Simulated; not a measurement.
# MnO2: parallel and opposed starts

Wanted: the moments of MnO2 and the energy of each order that was tried.

Method: LDA with U = 4 eV on Mn d; plane-wave spin-polarised DFT, collinear, default PAW files, self-consistent single point.

Most raw output is cut from this account.

### 1. Starting point

Symmetry: P-3m1, No. 164, trigonal system. Conventional cell: a = 2.857 Å, b = 2.857 Å, c = 4.601 Å, α = 90.00°, β = 90.00°, γ = 120.00°. Nearest to Mn lie 6 O at 1.90 Å. Nearest to O lie 3 Mn at 1.90 Å. Farther neighbours and most contacts between anions are not listed.

### 2. Start 1: ferro +

The first start has every moment pointing the same way.

File input.yaml:

```yaml
crystal:
  lattice:
    - [2.8565781804, 0.0, 0.0]
    - [-1.4282890902, 2.4738692722, 0.0]
    - [0.0, 0.0, 4.6013740589]
  atoms:
    - { symbol: Mn, position: [0.0, 0.0, 0.5], spin: 4.5 }
    - { symbol: O, position: [0.66666667, 0.33333333, 0.29370743] }
    - { symbol: O, position: [0.33333333, 0.66666667, 0.70629257] }
magnetization:
  spin_polarized: true
kpoints:
  mp_grid: { grid: [12, 12, 8] }
hamiltonian:
  xc: lda
  hubbard: { sites: [{ species: Mn, l: d, u_eff: 4.0 }] }
scf:
  occupations: { method: fermi_dirac, width: 0.02 }
checkpoint:
  write: ground.run
  compress: false
  write_wavefunctions: false
  write_every: 100000
```

The run is started by

```bash
dft run input.yaml --threads 2 --pin off --max-ram 5120MiB --backend cpu --events-out ev --progress --plain --runs-dir out
```

It took 7.1 s on 2 threads of Arm Neoverse V2, shared host; peak memory 0.42 GiB.

Site moment by atom:

```tsv
atom	site moment (μB)
Mn1	2.75
O2	-0.09
O3	-0.09
```

The run ends ferromagnetic, with moments up to 2.75 μB.

### 3. Start 2: antiferro q=(0,0,1/2) +−

Wavevectors q are in fractions of the reciprocal vectors of the first cell as typed.

Opposed moments come next; the k mesh has the same density, so that energies compare.

To compare like with like, the orbital state of the lowest run so far is carried over.

This order needs a doubled cell of 6 atoms.

File input.yaml:

```yaml
crystal:
  lattice:
    - [2.8565781804, 0.0, 0.0]
    - [-1.4282890902, 2.4738692722, 0.0]
    - [0.0, 0.0, 9.2027481178]
  atoms:
    - { symbol: Mn, position: [0.0, 0.0, 0.25], spin: 4.5 }
    - { symbol: Mn, position: [0.0, 0.0, 0.75], spin: -4.5 }
    - { symbol: O, position: [0.66666667, 0.33333333, 0.146853715] }
    - { symbol: O, position: [0.66666667, 0.33333333, 0.646853715] }
    - { symbol: O, position: [0.33333333, 0.66666667, 0.353146285] }
    - { symbol: O, position: [0.33333333, 0.66666667, 0.853146285] }
magnetization:
  spin_polarized: true
kpoints:
  mp_grid: { grid: [12, 12, 4] }
hamiltonian:
  xc: lda
  hubbard:
    occupation_matrices:
      a0_more:
        matrix:
          - [0.9912, 0.0, 0.0, 0.0, 0.0]
          - [0.0, 0.7394, 0.0, 0.0, -0.2138]
          - [0.0, 0.0, 0.7394, -0.2138, 0.0]
          - [0.0, 0.0, -0.2138, 0.8119, 0.0]
          - [0.0, -0.2138, 0.0, 0.0, 0.8119]
      a0_less:
        matrix:
          - [0.1057, 0.0, 0.0, 0.0, 0.0]
          - [0.0, 0.2204, 0.0, 0.0, 0.0995]
          - [0.0, 0.0, 0.2204, 0.0995, 0.0]
          - [0.0, 0.0, 0.0995, 0.2049, 0.0]
          - [0.0, 0.0995, 0.0, 0.0, 0.2049]
    sites:
      - { site: 0, l: d, u_eff: 4.0, starting_ns: [{ spin: up, occupation_matrix: a0_more }, { spin: down, occupation_matrix: a0_less }] }
      - { site: 1, l: d, u_eff: 4.0, starting_ns: [{ spin: up, occupation_matrix: a0_less }, { spin: down, occupation_matrix: a0_more }] }
scf:
  occupations: { method: fermi_dirac, width: 0.02 }
  lower_state_search: "off"
checkpoint:
  write: ground.run
  compress: false
  write_wavefunctions: false
  write_every: 100000
```

Elapsed: 6.1 s, on 2 threads; peak memory 0.52 GiB.

Site moment by atom:

```tsv
atom	site moment (μB)
Mn1	2.75
Mn2	-2.75
O3	-0.09
O4	0.09
O5	-0.09
O6	0.09
```

The run ends antiferromagnetic, with moments up to 2.75 μB, 0.368 meV an atom above the first run in free energy.

### 4. Start 3: antiferro q=(0,1/2,0) +−

The density is converged from the given moments; the state reached depends on that start.

The shells start from the occupation matrices of the lowest run so far, in the hope that the orders share one orbital state.

This order needs a doubled cell of 6 atoms.

This run holds the same structure in another cell (b 2.857 → 5.713 Å, c 9.203 → 4.601 Å).

input.yaml, the sections that differ from step 3:

```yaml
crystal:
  lattice:
    - [2.8565781804, 0.0, 0.0]
    - [-2.8565781804, 4.9477385444, 0.0]
    - [0.0, 0.0, 4.6013740589]
  atoms:
    - { symbol: Mn, position: [0.0, 0.0, 0.5], spin: 4.5 }
    - { symbol: Mn, position: [0.0, 0.5, 0.5], spin: -4.5 }
    - { symbol: O, position: [0.66666667, 0.166666665, 0.29370743] }
    - { symbol: O, position: [0.66666667, 0.666666665, 0.29370743] }
    - { symbol: O, position: [0.33333333, 0.333333335, 0.70629257] }
    - { symbol: O, position: [0.33333333, 0.833333335, 0.70629257] }
kpoints:
  mp_grid: { grid: [12, 6, 8] }
# magnetization, hamiltonian, scf, checkpoint: as in step 3
```

The job ended after 21 s (2 threads; peak memory 0.84 GiB; 37 s of CPU time).

Site moment by atom:

```tsv
atom	site moment (μB)
Mn1	2.65
Mn2	-2.65
O3	-0.02
O4	0.02
O5	0.02
O6	-0.02
```

The run ends antiferromagnetic, with moments up to 2.65 μB, 20.9 meV an atom above the first run in free energy.

### 5. Run 4 (antiferro q=(0,1/2,1/2) +−)

The shells start from the occupation matrices of the lowest run so far, in the hope that the orders share one orbital state.

The cell is doubled to 6 atoms to hold this order.

This run holds the same structure in another cell (c 4.601 → 5.416 Å, α 90.0 → 58.2°, β 90.0 → 105.3°).

input.yaml, the sections that differ from step 4:

```yaml
crystal:
  lattice:
    - [2.8565781804, 0.0, 0.0]
    - [-2.8565781804, 4.9477385444, 0.0]
    - [-1.4282890902, 2.4738692722, 4.6013740589]
  atoms:
    - { symbol: Mn, position: [0.0, 0.75, 0.5], spin: 4.5 }
    - { symbol: Mn, position: [0.0, 0.25, 0.5], spin: -4.5 }
    - { symbol: O, position: [0.66666667, 0.01981295, 0.29370743] }
    - { symbol: O, position: [0.66666667, 0.51981295, 0.29370743] }
    - { symbol: O, position: [0.33333333, 0.98018705, 0.70629257] }
    - { symbol: O, position: [0.33333333, 0.48018705, 0.70629257] }
kpoints:
  mp_grid: { grid: [14, 7, 14] }
# magnetization, hamiltonian, scf, checkpoint: as in step 4
```

Elapsed: 43 s, on 2 threads; peak memory 1.4 GiB; 77 s of CPU time.

The run ends antiferromagnetic, with moments up to 2.65 μB, 20.8 meV an atom above the first run in free energy.

### 6. Ranking

Lowest of the starts tried; no proof of the ground state. Ranking, by row:

```tsv
typed order	final state	order kept	energy over the lowest (meV an atom)	energy (meV a magnetic atom)	largest moment (μB)	net moment (μB a cell)	atoms
ferro +	ferromagnetic	yes	0	0	2.748	3	3
antiferro q=(0,0,1/2) +-	antiferromagnetic	yes	0.368	1.104	2.746	0	6
antiferro q=(0,1/2,1/2) +-	antiferromagnetic	yes	20.79	62.38	2.654	0	6
antiferro q=(0,1/2,0) +-	antiferromagnetic	yes	20.88	62.64	2.653	0	6
```

### 7. Check by the couplings

Couplings from a run on the lowest state (constrained moments), the nearest shells, then any above a tenth of the largest J:

```tsv
pair	distance (Å)	mean J (meV)	range within the shell (meV)
Mn–Mn	2.86	7.36	0
Mn–Mn	4.60	0.0166	0
Mn–Mn	4.95	0.129	0
Mn–Mn	5.42	0.0363	0
Mn–Mn	5.71	-0.744	0
Mn–Mn	6.76	0.00679	0.0087
Mn–Mn	7.34	-0.00169	0
Mn–Mn	7.56	0.0178	0
```

With E = −Σ J e·e over ordered pairs, summed pair by pair out to 11.43 Å, the orders cost (meV a magnetic atom):

```tsv
typed order	self-consistent	from the couplings
ferro +	0.0	0.0
antiferro q=(0,0,1/2) +-	1.1	1.1
antiferro q=(0,1/2,1/2) +-	62.4	60.4
antiferro q=(0,1/2,0) +-	62.6	60.7
```

### 8. Results

| Property | Result |
| --- | --- |
| lowest state found | ferromagnetic (typed ferro +) |
| largest site moment in that state | 2.75 μB |
| net moment a cell in that state | 3 μB |
| next state | antiferromagnetic, 1.10 meV a magnetic atom higher |

What this shows: Of the runs that finished, the ferromagnetic state from the start «ferro +» lies lowest, with moments up to 2.75 μB, 1.1 meV a magnetic atom below the next, an antiferromagnetic state. The two lowest states lie so close that the mesh, the functional or spin–orbit coupling could swap them. The moments on Mn change by no more than 4 % between the orders, so they keep their size. The couplings rank the orders as the self-consistent runs do; the largest miss is 2.02 meV, on an order at 62.4 meV.

What this leaves open: The k meshes of the cells are not all equivalent, which blurs small differences. Only 4 distinct collinear end states were compared; further patterns, canted and longer-period orders are not in the ranking. The cell is a computed entry of a database, at its computed volume; whether it is the phase that this substance takes at low temperature was not checked, so the results belong to this structure alone.

[Logs and program files are shortened in this print: banners, set-up blocks, solver, clock and traceback lines can be left out without a mark of their own.]

[Logs are printed without paths, hosts, clocks, repeated set-up lines and the standing remarks that a program may print on its own settings, such as how far it seeks lower states.]

[Hosts, paths, dates, database ids (printed as entryN), source tags and the programs' standing remarks are cut or masked in the printed files.]

[Where a cell is said to come from a database of computed structures, the database is the Materials Project.]
